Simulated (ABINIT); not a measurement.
## BP (P6_3mc): G0W0 in ABINIT against the screening cutoff in the self-energy

How does the gap of BP (P6_3mc) converge in the screening cutoff in the self-energy?

Program: ABINIT 10.8.3. Level of theory: LDA and many-body steps on it, plane waves. Results are calculated unless marked as measured.

## Step 1: The starting structure

The structure is hexagonal, space group P6_3mc (No. 186). Conventional cell: a = 3.188 Å, b = 3.188 Å, c = 5.290 Å, α = 90.00°, β = 90.00°, γ = 120.00°. Nearest to B lie 4 P at 1.96 to 1.98 Å. Nearest to P lie 4 B at 1.96 to 1.98 Å. Farther neighbours are not listed.

The cell and positions are those that the Materials Project relaxed with its own functionals (PBE, PBE+U or r2SCAN), kept fixed. This is not the form that BP usually takes at ambient conditions.

## Step 2: Screening, 3×3×2 mesh, 113 bands, screening to 176.9 eV

This step: ABINIT 10.8.3; RPA screening on LDA, plane waves, norm-conserving pseudopotentials.

The RPA dielectric matrix is built and inverted for each q.

File run.abi:

```
acell 3*1.0 Angstrom
rprim 
  3.188315636131 0.000000000018 0.000000000000
  -1.594157818081 2.761162336164 0.000000000000
  0.000000000000 0.000000000000 5.290073530000
ntypat 2
znucl 5 15
natom 4
typat 1 1 2 2
xred 
  0.666666666667 0.333333333333 0.500407340000
  0.333333333333 0.666666666667 0.000407340000
  0.666666666667 0.333333333333 0.874592660000
  0.333333333333 0.666666666667 0.374592660000
pp_dirpath "pseudos"
pseudos "B.upf, P.upf"
ecut 34
ngkpt 3 3 2
nshiftk 1
shiftk 0 0 0
kptopt 1
chksymbreak 0
istwfk *1
occopt 1
irdwfk 1
optdriver 3
nband 113
ecuteps 6.5
inclvkb 2
awtr 1
symchi 1
indata_prefix "in"
outdata_prefix "out"
tmpdata_prefix "tmp"
```

Launch:

```
$ OMP_NUM_THREADS=1 mpirun -n 4 abinit run.abi > log
```

The program printed:

```text
.Version 10.8.3 of ABINIT. v10.8.2 released Aug 2026.

 Symmetries : space group P6_3 m c (#186); Bravais hP (primitive hexag.)
[... echo of the input left out ...]
== DATASET  1 ==================================================================
-   mpi_nproc: 4, omp_nthreads: 1 (-1 if OMP is not activated)

--- !DatasetInfo
iteration_state: {dtset: 1, }
dimensions: {natom: 4, nkpt: 6, mband: 113, nsppol: 1, nspinor: 1, nspden: 1, mpw: 2994, }
cutoff_energies: {ecut:  34.0, pawecutdg:  -1.0, }
electrons: {nelect:   1.60000000E+01, charge:   0.00000000E+00, occopt:   1.00000000E+00, tsmear:   1.00000000E-02, }

 SCREENING: Calculation of the susceptibility and dielectric matrices

 Based on a program developped by R.W. Godby, V. Olevano, G. Onida, and L. Reining.
 Incorporated in ABINIT by V. Olevano, G.-M. Rignanese, and M. Torrent.
.Using double precision arithmetic ; gwpc =  8

[... cell and pseudopotentials left out ...]
--------------------------------------------------------------------------------

 ==== K-mesh for the wavefunctions ====
 Number of points in the irreducible wedge :     6
[... list of points left out ...]
 Together with 12 symmetry operations and time-reversal symmetry
 yields    18 points in the full Brillouin Zone.

 ==== Q-mesh for the screening function ====
 Number of points in the irreducible wedge :     6
[... list of points left out ...]
 Together with 12 symmetry operations and time-reversal symmetry
 yields    18 points in the full Brillouin Zone.

 setmesh: FFT mesh size selected  =    20x   20x   40
          total number of points  =        16000

 vcoul_init : cutoff-mode = AUXILIARY_FUNCTION
 q-points for optical limit:   1
     1)      0.000010    0.000020    0.000030

- screening: taking advantage of time-reversal symmetry
- Maximum band index for partially occupied states nbvw = 8
- Remaining bands to be divided among processors   nbcw = 105
- Number of bands treated by each node ~26

 Number of electrons calculated from density =   16.0000; Expected =   16.0000
 average of density, n =  0.050911
 r_s =    1.6738
 omega_plasma =   21.7651 [eV]

 calculating chi0 at frequencies [eV] :
  1    0.000000E+00    0.000000E+00
  2    0.000000E+00    2.176506E+01

--------------------------------------------------------------------------------
  q-point number  1        q = ( 0.000000, 0.000000, 0.000000) [r.l.u.]
--------------------------------------------------------------------------------
[... chi0 elements left out ...]
 For q-point:  0.000010 0.000020 0.000030
  dielectric constant =  12.9382
  dielectric constant without local fields =  14.2889

  Average fulfillment of the sum rule on Im[epsilon] for q-point    1 :     85.11  [%]
[... wings left out ...]
  q-point number  2        q = ( 0.333333, 0.000000, 0.000000) [r.l.u.]
--------------------------------------------------------------------------------
[... chi0 elements left out ...]
  Average fulfillment of the sum rule on Im[epsilon] for q-point    2 :     87.77  [%]

 [... 4 further q-points ...]
```

The job ended after 7.4 s (4 MPI ranks of Arm Neoverse V2, shared host; peak memory 0.51 GiB).

This step gave:

```yaml
eps_infinity_with_local_fields_on_this_mesh_along_the_program_s_q_direction: 12.94
the_same_without_local_fields: 14.29
plasma_frequency: 21.77 eV
plane_waves_in_the_screening_matrix: 245
```

Local fields lower ε∞ by 9 %. On a Γ-centred mesh this coarse the value itself is usually too large, while a short band sum pulls it down.

## Step 3: 0.7 Ha

This step: G0W0 on LDA, plane waves, norm-conserving pseudopotentials.

run.abi, as its differences from that of step 2:

```diff
@@ -25,8 +25,17 @@
 irdwfk 1
-optdriver 3
+optdriver 4
 nband 113
-ecuteps 6.5
-inclvkb 2
-awtr 1
-symchi 1
+gwcalctyp 0
+ecutsigx 34
+symsigma 1
+nkptgw 2
+kptgw 
+  0.0000000000 0.0000000000 0.0000000000
+  0.3333333333 0.3333333333 0.0000000000
+bdgw 
+  7 10
+  6 11
+ecuteps 0.7
+irdscr 1
+ppmodel 1
 indata_prefix "in"
```

The program printed:

```text
.Version 10.8.3 of ABINIT. v10.8.2 released Aug 2026.

 Symmetries : space group P6_3 m c (#186); Bravais hP (primitive hexag.)
[... echo of the input left out ...]
== DATASET  1 ==================================================================
-   mpi_nproc: 4, omp_nthreads: 1 (-1 if OMP is not activated)

--- !DatasetInfo
iteration_state: {dtset: 1, }
dimensions: {natom: 4, nkpt: 6, mband: 113, nsppol: 1, nspinor: 1, nspden: 1, mpw: 2994, }
cutoff_energies: {ecut:  34.0, pawecutdg:  -1.0, }
electrons: {nelect:   1.60000000E+01, charge:   0.00000000E+00, occopt:   1.00000000E+00, tsmear:   1.00000000E-02, }

 SIGMA: Calculation of the GW corrections

 Based on a program developped by R.W. Godby, V. Olevano, G. Onida, and L. Reining.
 Incorporated in ABINIT by V. Olevano, G.-M. Rignanese, and M. Torrent.
.Using double precision arithmetic ; gwpc =  8

[... cell and pseudopotentials left out ...]
--------------------------------------------------------------------------------

 ==== K-mesh for the wavefunctions ====
 Number of points in the irreducible wedge :     6
[... list of points left out ...]
 Together with 12 symmetry operations and time-reversal symmetry
 yields    18 points in the full Brillouin Zone.

 ==== Q-mesh for screening function ====
 Number of points in the irreducible wedge :     6
[... list of points left out ...]
 Together with 12 symmetry operations and time-reversal symmetry
 yields    18 points in the full Brillouin Zone.

 vcoul_init : cutoff-mode = AUXILIARY_FUNCTION
 q-points for optical limit:   1
     1)      0.000010    0.000020    0.000030
 setmesh: FFT mesh size selected  =    27x   27x   54
          total number of points  =        39366

 Number of electrons calculated from density =   16.0000; Expected =   16.0000
 average of density, n =  0.050911
 r_s =    1.6738
 omega_plasma =   21.7651 [eV]

 === KS Band Gaps ===
  >>>> For spin  1
   Minimum direct gap =   2.7295 [eV], located at k-point      :   0.0000  0.0000  0.0000
   Fundamental gap    =   0.9250 [eV], Top of valence bands at :   0.0000  0.0000  0.0000
                                       Bottom of conduction at :   0.3333  0.3333  0.0000
 SIGMA fundamental parameters:
 PLASMON POLE MODEL  1
 number of plane-waves for SigmaX                 2973
 number of plane-waves for SigmaC and W              3
 number of plane-waves for wavefunctions          2973
 number of bands                                   113
 number of independent spin polarizations            1
 number of spinorial components                      1
 number of k-points in IBZ                           6
 number of q-points in IBZ                           6
 number of symmetry operations                      12
 number of k-points in BZ                           18
 number of q-points in BZ                           18
 number of frequencies for dSigma/dE                 9
 frequency step for dSigma/dE [eV]                0.25
 number of omega for Sigma on real axis              0
 max omega for Sigma on real axis  [eV]           0.00
 zcut for avoiding poles [eV]                     0.10

 EPSILON^-1 parameters (SCR file):
 dimension of the eps^-1 matrix on file            245
 dimension of the eps^-1 matrix used                 3
 number of plane-waves for wavefunctions          2973
 number of bands                                   113
 number of q-points in IBZ                           6
 number of frequencies                               2
 number of real frequencies                          1
 number of imag frequencies                          1

 matrix elements of self-energy operator (all in [eV])

 Perturbative Calculation

--- !SelfEnergy_ee
iteration_state: {dtset: 1, }
kpoint     : [   0.000,    0.000,    0.000, ]
spin       : 1
KS_gap     :    2.730
QP_gap     :    3.815
Delta_QP_KS:    1.086
data: !SigmaeeData |
     Band     E0 <VxcDFT>   SigX SigC(E0)      Z dSigC/dE  Sig(E)    E-E0       E
        7   7.603 -13.385 -15.355   2.483   0.853  -0.172 -12.947   0.438   8.041
        8   7.603 -13.385 -15.355   2.483   0.853  -0.172 -12.947   0.438   8.041
        9  10.332 -11.841  -6.800  -3.246   0.849  -0.178 -10.317   1.523  11.856
       10  10.332 -11.841  -6.800  -3.246   0.849  -0.178 -10.317   1.523  11.856

--- !SelfEnergy_ee
iteration_state: {dtset: 1, }
kpoint     : [   0.333,    0.333,    0.000, ]
spin       : 1
KS_gap     :    5.738
QP_gap     :    7.043
Delta_QP_KS:    1.304
data: !SigmaeeData |
     Band     E0 <VxcDFT>   SigX SigC(E0)      Z dSigC/dE  Sig(E)    E-E0       E
        6   2.580 -12.132 -15.354   3.192   0.837  -0.194 -12.158  -0.025   2.554
        7   2.580 -12.132 -15.354   3.192   0.837  -0.194 -12.158  -0.025   2.554
        8   2.790 -12.129 -15.324   3.200   0.842  -0.187 -12.125   0.004   2.794
        9   8.528 -10.277  -5.701  -3.047   0.856  -0.169  -8.968   1.309   9.837
       10  14.875 -12.471  -5.829  -3.781   0.840  -0.191 -10.069   2.402  17.277
       11  14.875 -12.471  -5.829  -3.781   0.840  -0.191 -10.069   2.402  17.277

== END DATASET(S) ==============================================================
================================================================================

 -outvars: echo values of variables after computation  --------
           etotal      0.0000000000E+00
            nband         113
             nkpt           6
          spgroup         186
 [... the other variables as echoed above ...]

 Calculation completed.
```

It took 2.3 s on 4 MPI ranks; peak memory 0.09 GiB.

Numbers from this step:

```yaml
g0w0_gap_on_the_points_computed: 1.796 eV
starting_gap_on_the_mesh: 0.9250 eV
k_of_the_valence_top: 0, 0, 0
k_of_the_conduction_bottom: 0.3333, 0.3333, 0
z_at_the_valence_top: 0.853
z_at_the_conduction_bottom: 0.856
least_direct_g0w0_gap_on_the_computed_points: 3.815 eV
```

## Step 4: 1.3 Ha

run.abi, as its differences from that of step 3:

```diff
@@ -37,3 +37,3 @@
   6 11
-ecuteps 0.7
+ecuteps 1.3
 irdscr 1
```

The program printed:

```text
.Version 10.8.3 of ABINIT. v10.8.2 released Aug 2026.

 Symmetries : space group P6_3 m c (#186); Bravais hP (primitive hexag.)
[... echo of the input left out ...]
== DATASET  1 ==================================================================
-   mpi_nproc: 4, omp_nthreads: 1 (-1 if OMP is not activated)

--- !DatasetInfo
iteration_state: {dtset: 1, }
dimensions: {natom: 4, nkpt: 6, mband: 113, nsppol: 1, nspinor: 1, nspden: 1, mpw: 2994, }
cutoff_energies: {ecut:  34.0, pawecutdg:  -1.0, }
electrons: {nelect:   1.60000000E+01, charge:   0.00000000E+00, occopt:   1.00000000E+00, tsmear:   1.00000000E-02, }

 SIGMA: Calculation of the GW corrections

 Based on a program developped by R.W. Godby, V. Olevano, G. Onida, and L. Reining.
 Incorporated in ABINIT by V. Olevano, G.-M. Rignanese, and M. Torrent.
.Using double precision arithmetic ; gwpc =  8

[... cell and pseudopotentials left out ...]
--------------------------------------------------------------------------------

 ==== K-mesh for the wavefunctions ====
 Number of points in the irreducible wedge :     6
[... list of points left out ...]
 Together with 12 symmetry operations and time-reversal symmetry
 yields    18 points in the full Brillouin Zone.

 ==== Q-mesh for screening function ====
 Number of points in the irreducible wedge :     6
[... list of points left out ...]
 Together with 12 symmetry operations and time-reversal symmetry
 yields    18 points in the full Brillouin Zone.

 vcoul_init : cutoff-mode = AUXILIARY_FUNCTION
 q-points for optical limit:   1
     1)      0.000010    0.000020    0.000030
 setmesh: FFT mesh size selected  =    27x   27x   54
          total number of points  =        39366

 Number of electrons calculated from density =   16.0000; Expected =   16.0000
[...]
number of omega for Sigma on real axis              0
 max omega for Sigma on real axis  [eV]           0.00
 zcut for avoiding poles [eV]                     0.10

 EPSILON^-1 parameters (SCR file):
 dimension of the eps^-1 matrix on file            245
 dimension of the eps^-1 matrix used                23
 number of plane-waves for wavefunctions          2973
 number of bands                                   113
 number of q-points in IBZ                           6
 number of frequencies                               2
 number of real frequencies                          1
 number of imag frequencies                          1

 matrix elements of self-energy operator (all in [eV])

 Perturbative Calculation

--- !SelfEnergy_ee
iteration_state: {dtset: 1, }
kpoint     : [   0.000,    0.000,    0.000, ]
spin       : 1
KS_gap     :    2.730
QP_gap     :    3.455
Delta_QP_KS:    0.725
data: !SigmaeeData |
     Band     E0 <VxcDFT>   SigX SigC(E0)      Z dSigC/dE  Sig(E)    E-E0       E
        7   7.603 -13.385 -15.355   2.185   0.812  -0.231 -13.210   0.175   7.778
        8   7.603 -13.385 -15.355   2.185   0.812  -0.231 -13.210   0.175   7.778
        9  10.332 -11.841  -6.800  -3.930   0.811  -0.233 -10.941   0.900  11.232
[...]
--- !SelfEnergy_ee
iteration_state: {dtset: 1, }
kpoint     : [   0.333,    0.333,    0.000, ]
spin       : 1
KS_gap     :    5.738
QP_gap     :    6.501
Delta_QP_KS:    0.763
data: !SigmaeeData |
     Band     E0 <VxcDFT>   SigX SigC(E0)      Z dSigC/dE  Sig(E)    E-E0       E
[...]
10  14.875 -12.471  -5.829  -5.242   0.791  -0.264 -11.364   1.107  15.983
       11  14.875 -12.471  -5.829  -5.242   0.791  -0.264 -11.364   1.107  15.983

== END DATASET(S) ==============================================================
================================================================================

 -outvars: echo values of variables after computation  --------
           etotal      0.0000000000E+00
            nband         113
             nkpt           6
          spgroup         186
 [... the other variables as echoed above ...]

 Calculation completed.
```

It took 2.3 s on 4 MPI ranks; peak memory 0.09 GiB; 8.5 s of CPU time.

This step gave:

| Item | Value |
| --- | --- |
| G0W0 gap on the points computed | 1.359 eV |
| starting gap on the mesh | 0.9250 eV |
| k of the valence top | 0, 0, 0 |
| k of the conduction bottom | 0.3333, 0.3333, 0 |
| Z at the valence top | 0.812 |
| Z at the conduction bottom | 0.823 |
| least direct G0W0 gap on the computed points | 3.454 eV |

## Step 5: 2.3 Ha

The self-energy is evaluated for the states that the input lists, and the levels follow from it, in one-shot runs by the linearised quasiparticle equation.

run.abi, as its differences from that of step 4:

```diff
@@ -37,3 +37,3 @@
   6 11
-ecuteps 1.3
+ecuteps 2.3
 irdscr 1
```

The program printed:

```text
.Version 10.8.3 of ABINIT. v10.8.2 released Aug 2026.

 Symmetries : space group P6_3 m c (#186); Bravais hP (primitive hexag.)
[... echo of the input left out ...]
== DATASET  1 ==================================================================
-   mpi_nproc: 4, omp_nthreads: 1 (-1 if OMP is not activated)

--- !DatasetInfo
iteration_state: {dtset: 1, }
dimensions: {natom: 4, nkpt: 6, mband: 113, nsppol: 1, nspinor: 1, nspden: 1, mpw: 2994, }
cutoff_energies: {ecut:  34.0, pawecutdg:  -1.0, }
[...]
Band     E0 <VxcDFT>   SigX SigC(E0)      Z dSigC/dE  Sig(E)    E-E0       E
[...]
10  14.875 -12.471  -5.829  -5.456   0.783  -0.278 -11.543   0.928  15.803
       11  14.875 -12.471  -5.829  -5.456   0.783  -0.278 -11.543   0.928  15.803

== END DATASET(S) ==============================================================
================================================================================

 -outvars: echo values of variables after computation  --------
           etotal      0.0000000000E+00
            nband         113
             nkpt           6
          spgroup         186
 [... the other variables as echoed above ...]

 Calculation completed.
```

Elapsed: 2.6 s, on 4 MPI ranks; peak memory 0.1 GiB.

Numbers from this step:

```yaml
g0w0_gap_on_the_points_computed: 1.418 eV
starting_gap_on_the_mesh: 0.9250 eV
k_of_the_valence_top: 0, 0, 0
k_of_the_conduction_bottom: 0.3333, 0.3333, 0
least_direct_g0w0_gap_on_the_computed_points: 3.388 eV
```

The gap on the mesh goes from 0.92 eV to 1.42 eV, a correction of +0.49 eV.

[end of part 1 of 2]

[Paths, hosts, dates, memory and timing lines, banners, echoed tables and standing remarks are left out of the program output.]

[Logs are printed without paths, hosts, clocks, repeated set-up lines and the standing remarks that a program may print on its own settings, such as how far it seeks lower states.]

[Runs of the session that timed out or met a known fault of the program may be left out.]

[Hosts, paths, dates, database ids (printed as entryN), source tags and the programs' standing remarks are cut or masked in the printed files.]

[G0W0 gaps are taken among the corrected bands and points alone; a level outside them can change the order at an edge.]

[Where the unnamed code stands beside ABINIT at settings called matched, ABINIT's density can come from a denser mesh and the files from another edition; pairs whose starting gaps differed by over 0.03 eV were left out, so agreement reads better than it is.]
